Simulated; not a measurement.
Records of electronic-structure calculations.

TiH (P4_2/mmc) as a reference phase. Symmetry: P4_2/mmc, No. 131, tetragonal system. Conventional cell: a = 2.916 Å, b = 2.916 Å, c = 4.553 Å, α = 90.00°, β = 90.00°, γ = 90.00°. Nearest to Ti lie 4 H at 1.85 Å. Nearest to H lie 4 Ti at 1.85 Å. Farther neighbours are not listed. The calculation used plane-wave PAW DFT, PBEsol; relaxation of a reference phase for chemical potentials; PAW set soft_1, with cutoff 420 eV, 13×13×9 k-mesh, smearing width 0.05 eV, PAW set soft 1. The formation energy from Ti (hcp) and H (H2 molecule) is -0.443 eV/atom and the volume per atom, start and end is 9.92 and 9.68 Å³. The cell vectors at the end, lengths are 2.916, 2.916, 4.553 Å. It took 1 run, 6.9 s in all on 4 threads of Arm Neoverse V1, shared host (the runs of this entry). The cell shrank by 2.5 % in volume. The energy per atom is on the program's own zero and has a meaning only in differences between runs alike.

[Hosts, paths, dates, database ids (printed as entryN), source tags and the programs' standing remarks are cut or masked in the printed files.]
